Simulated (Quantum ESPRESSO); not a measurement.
# BaF2 (Frankdicksonite): modes at Γ and the response to a field, part 2 of 5

Which modes does BaF2 (Frankdicksonite) have at the zone centre?

Quantum ESPRESSO 7.5; DFT PBE, scalar-relativistic, plane waves, PseudoDojo norm-conserving pseudopotentials.

So far. Step 2 (A probe with smearing): A gap of 6.8 eV opens on this mesh, so the crystal is taken as an insulator; the start stands at 1.7 GPa. Step 4 (Ground state): The cell stands at -0.005 GPa, close enough for phonons.

## 5. Linear response at Γ

At q = 0 one unit cell holds all displacements; symmetry groups them into irreducible representations that are solved one by one. The response to a field gives ε∞ and the Born charges, which polar modes need.

Input file ph.in:

```
phonons
&INPUTPH
  prefix = 'x'
  outdir = './tmp'
  fildyn = 'g.dyn'
  tr2_ph = 1.0d-18
  epsil  = .true.
/
0.000000000000 0.000000000000 0.000000000000
```

Launch:

```bash
> OMP_NUM_THREADS=1 mpirun -n 4 ph.x -nk 4 -in ph.in > ph.out
```

Log:

```text
[banners, grids, parts of the stress and lines that vanish by symmetry left out]
[banner, memory and clock lines left out]
Program PHONON v.7.5

     ./tmp/x.save/

     IMPORTANT: XC functional enforced from input :
     Exchange-correlation= PBE
                           (   1   4   3   4   0   0   0)
     Any further DFT definition will be discarded
     Please, verify this is what you really want

     G-vector sticks info

     Reading collected, re-writing distributed wavefunctions in ./tmp/

     Number and degeneracy of irreps per q-point
       N         xq(1)         xq(2)         xq(3)   N irreps
       1   0.000000000   0.000000000   0.000000000       3
        3   3   3

     Calculation of q =    0.0000000   0.0000000   0.0000000

     phonons

     bravais-lattice index     =            0
     lattice parameter (alat)  =       8.3653  a.u.
     unit-cell volume          =     413.9252 (a.u.)^3
     number of atoms/cell      =            3
     number of atomic types    =            2
     kinetic-energy cut-off    =      92.0000  Ry
     charge density cut-off    =     368.0000  Ry
     convergence threshold     =      1.0E-18
     beta                      =       0.7000
     number of iterations used =            4
     Exchange-correlation= PBE
                           (   1   4   3   4   0   0   0)

     celldm(1)=    8.36525  celldm(2)=    0.00000  celldm(3)=    0.00000
     celldm(4)=    0.00000  celldm(5)=    0.00000  celldm(6)=    0.00000

     crystal axes: (cart. coord. in units of alat)
               a(1) = ( -0.7071  0.0000  0.7071 )
               a(2) = (  0.0000  0.7071  0.7071 )
               a(3) = ( -0.7071  0.7071  0.0000 )

     reciprocal axes: (cart. coord. in units 2 pi/alat)
               b(1) = ( -0.7071 -0.7071  0.7071 )
               b(2) = (  0.7071  0.7071  0.7071 )
               b(3) = ( -0.7071  0.7071 -0.7071 )

     Atoms inside the unit cell:

     Cartesian axes

     site n.  atom      mass           positions (alat units)
        1  Ba    137.3270   tau(    1) = (    0.00000    0.00000    0.00000  )
        2  F      18.9984   tau(    2) = (   -1.06066    1.06066    1.06066  )
        3  F      18.9984   tau(    3) = (   -0.35355    0.35355    0.35355  )

     Computing dynamical matrix for
                    q = (   0.0000000   0.0000000   0.0000000 )

     49 Sym.Ops. (with q -> -q+G )

     G cutoff =  652.2979  (  49493 G-vectors)     FFT grid: ( 54, 54, 54)
     number of k points=    29
                       cart. coord. in units 2pi/alat
        k(    1) = (   0.0000000   0.0000000   0.0000000), wk =   0.0039062
        k(    2) = (  -0.0883883   0.0883883  -0.0883883), wk =   0.0312500
        k(    3) = (  -0.1767767   0.1767767  -0.1767767), wk =   0.0312500
        [... further k-points left out ...]

     PseudoPot. # 1 for Ba read from file:
     ./pseudo/Ba.upf
     Pseudo is Norm-conserving + core correction, Zval = 10.0
     Using radial grid of 1958 points,  6 beta functions with:
                l(1) =   0
                l(2) =   0
                l(3) =   1
                l(4) =   1
                l(5) =   2
                l(6) =   2

     PseudoPot. # 2 for F  read from file:
     ./pseudo/F.upf
     Pseudo is Norm-conserving + core correction, Zval =  7.0
     Using radial grid of  832 points,  5 beta functions with:
                l(1) =   0
                l(2) =   0
                l(3) =   1
                l(4) =   1
                l(5) =   2

     Mode symmetry, O_h (m-3m)  point group:

     Electric field:
     Dielectric constant
     Born effective charges as d Force / d E

     Atomic displacements:
     There are    3 irreducible representations

     Representation     1      3 modes -  To be done

     Representation     2      3 modes -  To be done

     Representation     3      3 modes -  To be done

     Alpha used in Ewald sum =   2.8000

     Electric Fields Calculation

      iter #   1   av.it.:   6.9
      thresh= 1.000E-02 alpha_mix =  0.700 |ddv_scf|^2 =  3.883E-08

      iter #   2   av.it.:  13.3
      thresh= 1.970E-05 alpha_mix =  0.700 |ddv_scf|^2 =  3.908E-09

      iter #   3   av.it.:  13.1
      thresh= 6.252E-06 alpha_mix =  0.700 |ddv_scf|^2 =  1.568E-10

      iter #   4   av.it.:  12.5
      thresh= 1.252E-06 alpha_mix =  0.700 |ddv_scf|^2 =  2.456E-12

      iter #   5   av.it.:  12.4
      thresh= 1.567E-07 alpha_mix =  0.700 |ddv_scf|^2 =  3.059E-14

      iter #   6   av.it.:  13.4
      thresh= 1.749E-08 alpha_mix =  0.700 |ddv_scf|^2 =  4.198E-16

      iter #   7   av.it.:  12.6
      thresh= 2.049E-09 alpha_mix =  0.700 |ddv_scf|^2 =  3.407E-17

      iter #   8   av.it.:  13.0
      thresh= 5.837E-10 alpha_mix =  0.700 |ddv_scf|^2 =  6.815E-20

     End of electric fields calculation

          Dielectric constant in cartesian axis

          (       2.321454411       0.000000000       0.000000000 )
          (       0.000000000       2.321454411      -0.000000000 )
          (       0.000000000      -0.000000000       2.321454411 )

          Effective charges (d Force / dE) in cartesian axis without acoustic sum rule applied (asr)

           atom    1  Ba    Mean Z*:        2.56939
      Ex  (        2.56939       -0.00000       -0.00000 )
      Ey  (       -0.00000        2.56939        0.00000 )
      Ez  (       -0.00000        0.00000        2.56939 )
           atom    2  F     Mean Z*:       -1.28485
      Ex  (       -1.28485       -0.00000       -0.00000 )
      Ey  (       -0.00000       -1.28485       -0.00000 )
      Ez  (       -0.00000       -0.00000       -1.28485 )
           atom    3  F     Mean Z*:       -1.28485
      Ex  (       -1.28485       -0.00000        0.00000 )
      Ey  (       -0.00000       -1.28485        0.00000 )
      Ez  (        0.00000        0.00000       -1.28485 )

          Effective charges Sum: Mean:       -0.00031
             -0.00031       -0.00000       -0.00000
             -0.00000       -0.00031        0.00000
             -0.00000       -0.00000       -0.00031

          Effective charges (d Force / dE) in cartesian axis with asr applied:
           atom    1  Ba    Mean Z*:        2.56949
      E*x (        2.56949        0.00000       -0.00000 )
      E*y (       -0.00000        2.56949        0.00000 )
      E*z (       -0.00000        0.00000        2.56949 )
           atom    2  F     Mean Z*:       -1.28475
      E*x (       -1.28475       -0.00000       -0.00000 )
      E*y (        0.00000       -1.28475       -0.00000 )
      E*z (       -0.00000       -0.00000       -1.28475 )
           atom    3  F     Mean Z*:       -1.28475
      E*x (       -1.28475        0.00000        0.00000 )
      E*y (       -0.00000       -1.28475        0.00000 )
      E*z (        0.00000        0.00000       -1.28475 )

     Representation #   1 modes #   1   2   3

     Self-consistent Calculation

      iter #   1   av.it.:   7.3
      thresh= 1.000E-02 alpha_mix =  0.700 |ddv_scf|^2 =  3.683E-07

      iter #   2   av.it.:  13.6
      thresh= 6.069E-05 alpha_mix =  0.700 |ddv_scf|^2 =  3.666E-09

      iter #   3   av.it.:  13.6
      thresh= 6.055E-06 alpha_mix =  0.700 |ddv_scf|^2 =  1.784E-11

      iter #   4   av.it.:  13.3
      thresh= 4.224E-07 alpha_mix =  0.700 |ddv_scf|^2 =  4.736E-13

      iter #   5   av.it.:  13.1
      thresh= 6.882E-08 alpha_mix =  0.700 |ddv_scf|^2 =  3.995E-15

      iter #   6   av.it.:  13.7
      thresh= 6.320E-09 alpha_mix =  0.700 |ddv_scf|^2 =  8.137E-17

[...]
End of self-consistent calculation

     Convergence has been achieved

     Representation #   2 modes #   4   5   6

     Self-consistent Calculation

[...]
End of self-consistent calculation

     Convergence has been achieved

     Representation #   3 modes #   7   8   9

     Self-consistent Calculation

      iter #   1   av.it.:   6.4
      thresh= 1.000E-02 alpha_mix =  0.700 |ddv_scf|^2 =  9.530E-08

      iter #   2   av.it.:  13.2
      thresh= 3.087E-05 alpha_mix =  0.700 |ddv_scf|^2 =  7.753E-09

      iter #   3   av.it.:  13.2
      thresh= 8.805E-06 alpha_mix =  0.700 |ddv_scf|^2 =  1.043E-10

      iter #   4   av.it.:  13.1
      thresh= 1.021E-06 alpha_mix =  0.700 |ddv_scf|^2 =  2.490E-13

      iter #   5   av.it.:  13.0
      thresh= 4.990E-08 alpha_mix =  0.700 |ddv_scf|^2 =  1.926E-15

      iter #   6   av.it.:  13.0
      thresh= 4.389E-09 alpha_mix =  0.700 |ddv_scf|^2 =  6.442E-17

      iter #   7   av.it.:  13.6
      thresh= 8.026E-10 alpha_mix =  0.700 |ddv_scf|^2 =  5.787E-19

     End of self-consistent calculation

     Convergence has been achieved

     Number of q in the star =    1
     List of q in the star:
          1   0.000000000   0.000000000   0.000000000

          Dielectric constant in cartesian axis

          (       2.321454411       0.000000000       0.000000000 )
          (       0.000000000       2.321454411      -0.000000000 )
          (       0.000000000      -0.000000000       2.321454411 )

          Effective charges (d Force / dE) in cartesian axis without acoustic sum rule applied (asr)

           atom    1  Ba    Mean Z*:        2.56939
      Ex  (        2.56939       -0.00000       -0.00000 )
      Ey  (       -0.00000        2.56939        0.00000 )
      Ez  (       -0.00000        0.00000        2.56939 )
           atom    2  F     Mean Z*:       -1.28485
      Ex  (       -1.28485       -0.00000       -0.00000 )
      Ey  (       -0.00000       -1.28485       -0.00000 )
      Ez  (       -0.00000       -0.00000       -1.28485 )
           atom    3  F     Mean Z*:       -1.28485
      Ex  (       -1.28485       -0.00000        0.00000 )
      Ey  (       -0.00000       -1.28485        0.00000 )
      Ez  (        0.00000        0.00000       -1.28485 )

          Effective charges Sum: Mean:       -0.00031
             -0.00031       -0.00000       -0.00000
             -0.00000       -0.00031        0.00000
             -0.00000       -0.00000       -0.00031

          Effective charges (d Force / dE) in cartesian axis with asr applied:
           atom    1  Ba    Mean Z*:        2.56949
      E*x (        2.56949        0.00000       -0.00000 )
      E*y (       -0.00000        2.56949        0.00000 )
      E*z (       -0.00000        0.00000        2.56949 )
           atom    2  F     Mean Z*:       -1.28475
      E*x (       -1.28475       -0.00000       -0.00000 )
      E*y (        0.00000       -1.28475       -0.00000 )
      E*z (       -0.00000       -0.00000       -1.28475 )
           atom    3  F     Mean Z*:       -1.28475
      E*x (       -1.28475        0.00000        0.00000 )
      E*y (       -0.00000       -1.28475        0.00000 )
      E*z (        0.00000        0.00000       -1.28475 )

     Diagonalizing the dynamical matrix

     q = (    0.000000000   0.000000000   0.000000000 )

 **************************************************************************
     freq (    1) =      -0.035602 [THz] =      -1.187552 [cm-1]
     freq (    2) =      -0.035602 [THz] =      -1.187552 [cm-1]
     freq (    3) =      -0.035602 [THz] =      -1.187552 [cm-1]
     freq (    4) =       4.986170 [THz] =     166.320721 [cm-1]
     freq (    5) =       4.986170 [THz] =     166.320721 [cm-1]
     freq (    6) =       4.986170 [THz] =     166.320721 [cm-1]
     freq (    7) =       6.976559 [THz] =     232.712946 [cm-1]
     freq (    8) =       6.976559 [THz] =     232.712946 [cm-1]
     freq (    9) =       6.976559 [THz] =     232.712946 [cm-1]
 **************************************************************************

     Mode symmetry, O_h (m-3m)  point group:

     freq (   1-   3) =         -1.2  [cm-1]   --> T_1u G_15  G_4- I
     freq (   4-   6) =        166.3  [cm-1]   --> T_1u G_15  G_4- I
     freq (   7-   9) =        232.7  [cm-1]   --> T_2g G_25' G_5+ R
```

It took 7.6 min on 4 MPI ranks of Arm Neoverse V2, shared host.

Numbers from this step:

```
miss of the charge sum rule                                       : 3.10e-4 e
largest acoustic frequency at the zone centre before the sum rule : -1.19 cm⁻¹
highest optical zone-centre mode (no LO-TO term)                  : 232.7 cm⁻¹
lowest optical zone-centre mode                                   : 166.3 cm⁻¹
mean high-frequency dielectric constant                           : 2.321
largest Born charge in size (third of the trace)                  : 2.569 e
```

Born charge (rows field, columns displacement), before the sum rule (e), principal values of the symmetric part by kind of site:

```csv
atom,atoms with these values,low,middle,high,mean
Ba1,1,2.57,2.57,2.57,2.57
F2,2,-1.28,-1.28,-1.28,-1.28
```

In full for F2:

```
-1.28  0.00  0.00
 0.00 -1.28  0.00
 0.00  0.00 -1.28
```

High-frequency dielectric tensor:

```
2.32 0.00 0.00
0.00 2.32 0.00
0.00 0.00 2.32
```

The acoustic modes at Γ come out as far as 1.2 cm⁻¹ from zero, where they should vanish, a small numerical error; the Born charges miss their sum rule by 3.1e-4 e, which is good.

## 6. Zone-centre analysis

A rigid shift of the crystal must cost nothing, but grids and finite bases break this; the acoustic sum rule is imposed before the matrix is diagonalised again. With Born charges the intensities follow, and the static dielectric tensor.

Input file dynmat.in:

```
&INPUT
  fildyn = 'g.dyn'
  asr    = 'simple'
  fileig = 'dynmat.eig'
  lperm  = .true.
/
```

Launch:

```bash
> dynmat.x -in dynmat.in > dynmat.out
```

Log:

```text
[banner, memory and clock lines left out]
Program DYNMAT v.7.5

     Reading Dynamical Matrix from file g.dyn
     ...Force constants read
     ...epsilon and Z* read
     A direction for q was not specified:TO-LO splitting will be absent

     Polarizability (A^3 units)
     multiply by 0.694211 for Clausius-Mossotti correction
         6.450117    0.000000    0.000000
         0.000000    6.450117   -0.000000
         0.000000   -0.000000    6.450117

     IR activities are in (D/A)^2/amu units

# mode   [cm-1]    [THz]      IR
    1     -0.00   -0.0000    0.0000
    2      0.00    0.0000    0.0000
    3      0.00    0.0000    0.0000
    4    166.33    4.9863    5.1180
    5    166.33    4.9863    5.1180
    6    166.33    4.9863    5.1180
    7    232.72    6.9767    0.0000
    8    232.72    6.9767    0.0000
    9    232.72    6.9767    0.0000

Electronic dielectric permittivity tensor (relative, adimensional)
         2.321454    0.000000    0.000000
         0.000000    2.321454   -0.000000
         0.000000   -0.000000    2.321454

 ... with zone-center polar mode contributions
         8.754410    0.000000    0.000000
         0.000000    8.754410   -0.000000
         0.000000   -0.000000    8.754410

[end of the log left out, with the tail of the file of modes that dynmat.x writes under the same name]
```

Elapsed: 0.51 s, on 1 thread.

This step gave:

| Quantity | Value |
| --- | --- |
| mean static dielectric constant | 8.754 |

Unit eigenvectors of the mass-weighted matrix after the sum rule; no LO-TO term. The modes at Γ (shares of kinetic energy by element, %):

```csv
mode,frequency (cm⁻¹),symmetry,Ba %,F %
1,0.0,acoustic,78,22
2,0.0,acoustic,78,22
3,0.0,acoustic,78,22
4,166.3,T1u,22,78
5,166.3,T1u,22,78
6,166.3,T1u,22,78
7,232.7,T2g,0,100
8,232.7,T2g,0,100
9,232.7,T2g,0,100
```

Displacements in mode 6 (166.3 cm⁻¹), the largest set to 1:
```
Ba1  0.07 -0.28 -0.11
F2  -0.25  1.00  0.40
F3  -0.25  1.00  0.40
```

Displacements in mode 8 (232.7 cm⁻¹), the largest set to 1:
```
Ba1  0.00  0.00  0.00
F2  -0.15  1.00  0.00
F3   0.15 -1.00  0.00
```

Degenerate modes summed, no LO-TO term. Lines of the infrared spectrum (strongest = 100):

```csv
position (cm⁻¹),lines merged,label,"IR intensity, relative"
166,3,T1u,100
233,3,T2g,0.0
```

Static dielectric tensor (ions relaxed, fixed cell):

```
8.75 0.00 0.00
0.00 8.75 0.00
0.00 0.00 8.75
```

The rule moves no optical mode by more than 0.1 cm⁻¹.

(Continued in part 3 of 5.)

[Host names and launcher messages were left out of these logs when they were recorded.]

[Logs are printed without paths, hosts, clocks, repeated set-up lines and the standing remarks that a program may print on its own settings, such as how far it seeks lower states.]

[Hosts, paths, dates, database ids (printed as entryN), source tags and the programs' standing remarks are cut or masked in the printed files.]
